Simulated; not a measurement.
# From HSE06 to G0W0: CuI (Marshite), part 2 of 2

How far does one-shot GW move the HSE06 gap of CuI (Marshite)?

HSE06, then G0W0 on it, plane waves, PAW. Known limits of the many-body steps: finite bands, screening cutoff and k mesh; no spin-orbit coupling in G0W0; d shells not analysed.

So far. Step 2 (The starting point: HSE06): Over mesh and listed points the gap is 2.644 eV, direct, at k = Γ.

The database entry behind the starting cell differs from later determinations by our own check (about 0.15 % long (mineral sample)), so it need not match the best structure at ambient conditions.

In doubt: masses and optical values from hybrid runs of this build are listed as unsure (step 3), which bears on the screening that GW takes from such a start; one-shot GW on d or f shells is unsure (step 3), so the values of those runs are not to be relied on.

**3. The quasiparticle correction**

G0W0 replaces the xc potential by a self-energy built once from the orbitals of the start. Levels are corrected in the window of bands that the input names, at points of the mesh.

This step: G0W0 on HSE06, plane waves, PAW.

The input, input.yaml:

```yaml
crystal:
  lattice:
    - [0.0, 3.0315, 3.0315]
    - [3.0315, 0.0, 3.0315]
    - [3.0315, 3.0315, 0.0]
  atoms:
    - { symbol: Cu, position: [0.25, 0.25, 0.25] }
    - { symbol: I, position: [0.0, 0.0, 0.0] }
kpoints:
  mp_grid: { grid: [4, 4, 4] }
hamiltonian:
  xc: hse06
scf:
  occupations: { method: fixed }
gw:
  n_empty_bands: 166
  ecut_chi: 120
  qp_bands: [v2, c2]
  qp_kpoints: band_edges
  screening: { model: contour_deformation }
```

Launch:

```console
$ dft run input.yaml --threads 3 --pin off --max-ram 92160MiB --backend cuda --events-out ev --progress --plain --runs-dir out --devices 1 --max-vram 13GiB  # rebuilt from the run's record
```

Numbers of over 12 decimals in the logs are rounded to 6 here.

What it wrote:

```text
GPUs: using 1 of 1 available (devices: 1).
[...]
GPU FFT provider: cuFFT
GPU libraries: cuBLAS 13.8.2, cuFFT 12.4.0, cuSOLVER 12.3.4
Crystal: 2 atoms, lattice volume = 55.719 Å³
Basis set: ecut = 420 eV, 1067 PW (Γ)
Bands: 22, of which v1, the nominal top of the filled ones, is band 18 counted from 1 (17 counted from 0)
Symmetry: 24 space group operations
[...]
k-points: 8 of 64 (time reversal used)
[...]
GPU buffer pool allocated for 27000 grid points (all kernels)
[...]
SCF iter   1: F=—  HF=-14138.331990 eV  |F-HF|=—  |Δ(HF+E_count)|=         —  Δρ=7.31e-4  dr2=1.78e-4  ethr=1.77e-3  ⟨swp⟩=8.1  Hψ=812  notcnv=0
[...]
SCF iter   2: F=-14138.332305 eV  HF=-14138.332412 eV  |F-HF|=1.07e-4  |Δ(HF+E_count)|=   4.22e-4  Δρ=4.57e-4  dr2=8.08e-5  ethr=4.93e-7  ⟨swp⟩=6.8  Hψ=778  notcnv=0  defer=10
SCF 1 stopped early in 2 iterations: F = -14138.332305 eV  dr2 = 8.08e-5
[...]
GPU FFT provider: cuFFT
GPU libraries: cuBLAS 13.8.2, cuFFT 12.4.0, cuSOLVER 12.3.4
[...]
GPU buffer pool allocated for 27000 grid points (all kernels)
[...]
Frozen-core exchange: fock
SCF iter   1: F=—  HF=-14142.491843 eV  |F-HF|=—  |Δ(HF+E_count)|=         —  Δρ=3.18e-2  dr2=3.80e-1  ethr=2.24e-6  ⟨swp⟩=6.6  Hψ=870  notcnv=0
[...]
SCF iter   7: F=-14142.426101 eV  HF=-14142.426101 eV  |F-HF|=2.08e-7  |Δ(HF+E_count)|=   9.59e-6  Δρ=2.51e-5  dr2=1.07e-6  ethr=3.07e-8  ⟨swp⟩=3.9  Hψ=492  notcnv=0
SCF 2 stopped early in 7 iterations: F = -14142.426101 eV  dr2 = 1.07e-6
[...]
hybrid outer 1: dexx = +1.585e-2 eV, tail = 9.89e-5 eV
GPU FFT provider: cuFFT
GPU libraries: cuBLAS 13.8.2, cuFFT 12.4.0, cuSOLVER 12.3.4
GPU buffer pool allocated for 27000 grid points (all kernels)
[...]
Frozen-core exchange: fock
SCF iter   1: F=—  HF=-14142.425951 eV  |F-HF|=—  |Δ(HF+E_count)|=         —  Δρ=1.22e-4  dr2=5.26e-6  ethr=1.37e-6  ⟨swp⟩=3.0  Hψ=421  notcnv=0
[...]
SCF iter   3: F=-14142.425952 eV  HF=-14142.425952 eV  |F-HF|=3.91e-8  |Δ(HF+E_count)|=   4.47e-7  Δρ=8.65e-6  dr2=5.51e-8  ethr=3.53e-10  ⟨swp⟩=4.0  Hψ=578  notcnv=0
SCF 3 converged in 3 iterations: F = -14142.425952 eV  dr2 = 5.51e-8
[...]
NSCF: frozen V_eff on 8 k-points
Exchange-term sweep: 0 of 8 (spin, k) points
Exchange-term sweep: 1 of 8 (spin, k) points
Exchange-term sweep: 2 of 8 (spin, k) points
Exchange-term sweep: 3 of 8 (spin, k) points
Exchange-term sweep: 4 of 8 (spin, k) points
Exchange-term sweep: 5 of 8 (spin, k) points
Exchange-term sweep: 6 of 8 (spin, k) points
Exchange-term sweep: 7 of 8 (spin, k) points
Exchange-term sweep: 8 of 8 (spin, k) points
G₀W₀ screening: q 1/8
[... further progress lines ...]
[...]
Free energy (F): -14142.425952 eV
Frozen-core exchange: fock
[...]
Internal energy: -14142.425952 eV  (E = F + TS)
E sigma→0 (E₀):  -14142.425952 eV
Fermi energy:    7.177624 eV
[...]
--- Band table (eV; the first three rows and the last of 8) ---
  k-point 0: bands = [... 14 lower, 4.6855, 7.1776, 7.1776, 7.1776, 9.8215, 13.5197]
  k-point 1: bands = [... 14 lower, 4.6763, 5.5166, 6.7440, 6.7440, 10.9582, 14.0963]
  k-point 2: bands = [... 14 lower, 4.7087, 4.7615, 6.3447, 6.3447, 10.8067, 14.0233]
  k-point 7: bands = [... 14 lower, 4.7879, 4.7976, 4.9280, 5.4849, 13.0860, 13.3460]
  guard bands above this table: 2 of the run's 22 bands. The solve was not asked for them (output.publish_guard_bands: true or output.eigenvalues: true publishes all)
--- G₀W₀: contour deformation, 7 samples at zero and on the imaginary axis and 2 off it, 64 q-points, 166 empty bands' worth ---
  eigenvalues of the whole cell's RPA ε∞ on this k-mesh (on a slab, of 1 + 4πα/V) = 4.9689, 4.9689, 4.9689; static W/v taken at q = 0 is 0.201254
  bands read: the sum over 184 bands ends inside a degenerate multiplet in 2 slots, whose members it reads at an even weight; the widest, k=0: bands 183 to 185 (counted from 1) at 2/3 each
  gw.qp_kpoints: band_edges: 6 of 8 stored k-points solved, in 1 pass; an edge of the gap read off the rows below is read off those points alone
    valence top: of the k-points left out ik 5 came nearest to being solved in a further pass, in band 18 (counted from 1, as in the quasiparticle table): it holds the edge there only if its correction is more favourable than any solved in that band by at least 0.619 eV; those differ by 0.206 eV
    conduction bottom: of the k-points left out ik 5 came nearest to being solved in a further pass, in band 19 (counted from 1, as in the quasiparticle table): it holds the edge there only if its correction is more favourable than any solved in that band by at least 2.329 eV; those differ by 0.109 eV
    ik  band        ε_KS         Σx   Σc(E_QP)       V_xc       Z   E_QP_lin       E_QP  E_QP is
     0    17      7.1776   -32.3703     4.0773   -28.3666  0.7723     7.2512     7.2513  root
     0    18      7.1776   -32.3703     4.0773   -28.3666  0.7723     7.2512     7.2513  root
     0    19      9.8215    -7.5064    -3.9302   -11.5723  0.8249     9.9572     9.9570  root
     0    20     13.5197    -6.4070    -3.9544   -10.5331  0.8111    13.6918    13.6914  root
     1    17      6.7440   -32.4073     4.2915   -28.1894  0.7673     6.8176     6.8177  root
     1    18      6.7440   -32.4073     4.2915   -28.1894  0.7673     6.8176     6.8177  root
     1    19     10.9582    -7.5303    -3.9548   -11.6666  0.8195    11.1401    11.1397  root
     1    20     14.0963    -6.8329    -4.0097   -11.0197  0.8059    14.2739    14.2735  root
     2    17      6.3447   -32.3974     4.4861   -27.9813  0.7625     6.4146     6.4147  root
     2    18      6.3447   -32.3974     4.4861   -27.9813  0.7625     6.4146     6.4147  root
     2    19     10.8067    -7.8908    -3.7940   -11.8966  0.8197    11.0189    11.0184  root
     2    20     14.0233    -7.2606    -3.8288   -11.2676  0.8080    14.2019    14.2015  root
     3    17      6.1102   -33.5454     4.8352   -28.8326  0.7559     6.2325     6.2328  root
     3    18      6.1102   -33.5454     4.8352   -28.8326  0.7559     6.2325     6.2328  root
     3    19     11.8660    -6.3612    -3.6536   -10.1291  0.8211    11.9805    11.9803  root
     3    20     11.9441    -8.7243    -3.9104   -12.8412  0.8124    12.1510    12.1505  root
     4    17      5.5343   -38.3008     6.0352   -32.5701  0.7350     5.8374     5.8389  root
     4    18      5.7651   -34.5202     5.2061   -29.4693  0.7486     5.9200     5.9203  root
     4    19     11.7475    -8.0813    -3.5812   -11.8453  0.8173    11.9307    11.9303  root
     4    20     13.2855    -8.1655    -3.9481   -12.3061  0.8068    13.4785    13.4780  root
     6    17      5.2337   -37.5540     6.1234   -31.7069  0.7310     5.5087     5.5100  root
     6    18      5.2337   -37.5540     6.1234   -31.7069  0.7310     5.5087     5.5100  root
     6    19     11.0822    -8.0489    -3.1290   -11.2807  0.8231    11.1850    11.1849  root
     6    20     11.4593    -9.2059    -3.4449   -12.9088  0.8153    11.7179    11.7172  root
```

The job ended after 18 s (1 × NVIDIA H100 80GB HBM3 (shared by 6 runs) with 3 threads of AMD EPYC 7R13 (Zen 3), shared host; peak memory 1.3 GiB; 16 s of CPU time).

This step gave:

- bands summed: 184
- RPA ε∞ on this mesh (eigenvalues): 4.969, 4.969, 4.969
- plane waves in the screening matrix: 169
- q-points in the mesh: 64
- G0W0 gap over the corrected points: 2.706 eV
- k of the valence top: 0, 0, 0
- k of the conduction bottom: 0, 0, 0
- starting gap on the mesh: 2.644 eV
- Z at the valence top: 0.7723
- Z at the conduction bottom: 0.8249
- least direct G0W0 gap over the corrected points: 2.706 eV

Over 6 of 8 irreducible mesh points the G0W0 gap is 2.706 eV, direct, at k = Γ. The HSE06 gap of this run on the mesh is 2.644 eV. The two states that bound the G0W0 gap lie that far apart at the start, so the correction of the gap is 2.706 − 2.644 = +0.062 eV.

Labels follow the order of the start: v1 is the top filled band, c1 the lowest empty one; levels that stay degenerate share a row, the window can cut a multiplet, doubted levels are not marked in this list, bands outside the window were not corrected, and the list may be a part of the corrected levels. Levels before and after the correction, in eV, zero at the valence-band top of each column:

|  | conduction bottom | valence top |
| --- | --- | --- |
| HSE06 | 2.64 | 0.00 |
| G0W0 | 2.71 | 0.00 |

|  | level | occupation | energy (eV) |
| --- | --- | --- | --- |
| HSE06 | Γ v2-v1 | 2 | 0.000 |
| HSE06 | Γ c1 | 0 | 2.644 |
| HSE06 | Γ c2 | 0 | 6.342 |
| G0W0 | Γ v2-v1 | 2 | 0.000 |
| G0W0 | Γ c1 | 0 | 2.706 |
| G0W0 | Γ c2 | 0 | 6.440 |

The parts of the quasiparticle energy for the two states that bound the G0W0 gap, in eV on the run's own scale (QP = start + Σx + Σc − Vxc, with Σc at the quasiparticle energy):

| edge | k | band | start | Σx | Σc | Vxc | Z | QP |
| --- | --- | --- | --- | --- | --- | --- | --- | --- |
| valence top | Γ | 17 | 7.178 | −32.370 | 4.077 | −28.367 | 0.772 | 7.251 |
| conduction bottom | Γ | 19 | 9.822 | −7.506 | −3.930 | −11.572 | 0.825 | 9.957 |

For a hybrid start, Vxc holds its share of exact exchange.

**4. The runs together**

Each gap is the least one over the points named; times are wall times on shared hosts, not benchmarks. A G0W0 time includes the run's own self-consistent start. Runs with listed points see these and the mesh alone, so an edge that moves elsewhere is missed.

| level | mesh | files, cutoff | bands summed, screening | points | gap (eV) | valence top | conduction bottom | least direct gap (eV) | time |
| --- | --- | --- | --- | --- | --- | --- | --- | --- | --- |
| HSE06 | 4×4×4 | soft_2 PAW, 420 eV | - | mesh and listed points | 2.644 | Γ | Γ | 2.644 | 7.1 s |
| G0W0@HSE06 | 4×4×4 | soft_2 PAW, 420 eV | 184, 120 eV | 6 of 8 irreducible mesh points | 2.706 | Γ | Γ | 2.706 | 18 s |

**5. Summary of results**

```yaml
hse06_gap_over_mesh_and_listed_points: 2.644 eV, direct, at k = Γ
g0w0_hse06_gap_over_6_of_8_irreducible_mesh_points: 2.706 eV, direct, at k = Γ
gw_settings: 4×4×4 mesh, 166 empty bands, screening to 120 eV
known_limits: finite bands, screening cutoff and k mesh; no spin-orbit coupling in G0W0; d shells not analysed
```

What this shows: Over 6 of 8 irreducible mesh points the G0W0 gap is 2.706 eV, direct, at k = Γ. The HSE06 gap of this run on the mesh is 2.644 eV. The two states that bound the G0W0 gap lie that far apart at the start, so the correction of the gap is 2.706 − 2.644 = +0.062 eV. The valence state moves by 7.251 − 7.178 = +0.073 eV and the conduction state by 9.957 − 9.822 = +0.135 eV, on the run's own scale; how far single levels stand from their limit in bands is not shown. Both edges that HSE06 shows over mesh and listed points lie at k points where levels were corrected. Levels at other points were not corrected, so a lower G0W0 gap elsewhere in the zone is not ruled out. No second run with other bands and screening cutoff is shown, so the distance to the basis limit is not known. On another start, G0W0@PBE runs of this series (4×4×4 mesh, soft_2 PAW; not shown as steps) give 2.312 eV with 76 bands and 60 eV, 1.949 eV with 184 bands and 120 eV and 1.872 eV with 375 bands and 200 eV. G0W0 on other starts in this series, not shown as steps and not all at these settings: 1.949 eV on PBE (4×4×4, soft_2 PAW, 184 bands, 120 eV) and 1.881 eV on LDA (4×4×4, soft_2 PAW, 184 bands, 120 eV). Two runs of this series at another level, not shown as steps, test spin-orbit coupling. PBE+SOC against PBE: 0.966 − 1.121 = −0.155 eV, with the same mesh, set of files (read in its fully relativistic form for the spin-orbit run) and cutoff, and both edges at the same k points. The spin-orbit run sees mesh and listed points alone, so its gap is an upper bound: the coupling can move an edge off these points, the more so as this crystal has no centre of inversion, and the change over the zone, its sign included where it is small, is not known. What spin-orbit coupling does to the G0W0 levels was not computed, so no sum with the G0W0 gap is formed. The G0W0 runs are scalar-relativistic. One-shot GW is known to converge slowly in bands for compounds with shallow d shells. The cell holds Cu; the filling of the d shell and its place against the gap were not analysed here. No pair of G0W0 runs that differ in the mesh alone is shown (4×4×4 is a supercell whose nearest images lie 17 Å apart), so the error from the mesh is not known here. G0W0 is shown with one set of atomic data (soft_2 PAW), so the error from the files is not known here.

[Paths, hosts, dates, memory and timing lines, banners, echoed tables and standing remarks are left out of the program output.]

[Logs are printed without paths, hosts, clocks, repeated set-up lines and the standing remarks that a program may print on its own settings, such as how far it seeks lower states.]

[Runs of the session that timed out or met a known fault of the program may be left out.]

[Cells called generated may have been cut or substituted from an entry of the Crystallography Open Database or the Materials Project.]

[Hosts, paths, dates, database ids (printed as entryN), source tags and the programs' standing remarks are cut or masked in the printed files.]

[Where an RPA ε∞ is given, it is that of the G0W0 mesh and is not shown converged in it. Names of k-points follow the symmetry that the program found, which can be lower than the space group named. Band edges on a path are those of the sampled points; other points can move an edge, and change direct to indirect where valleys lie close.]

[Hybrid gaps are those of their k-mesh and are not shown converged in it.]
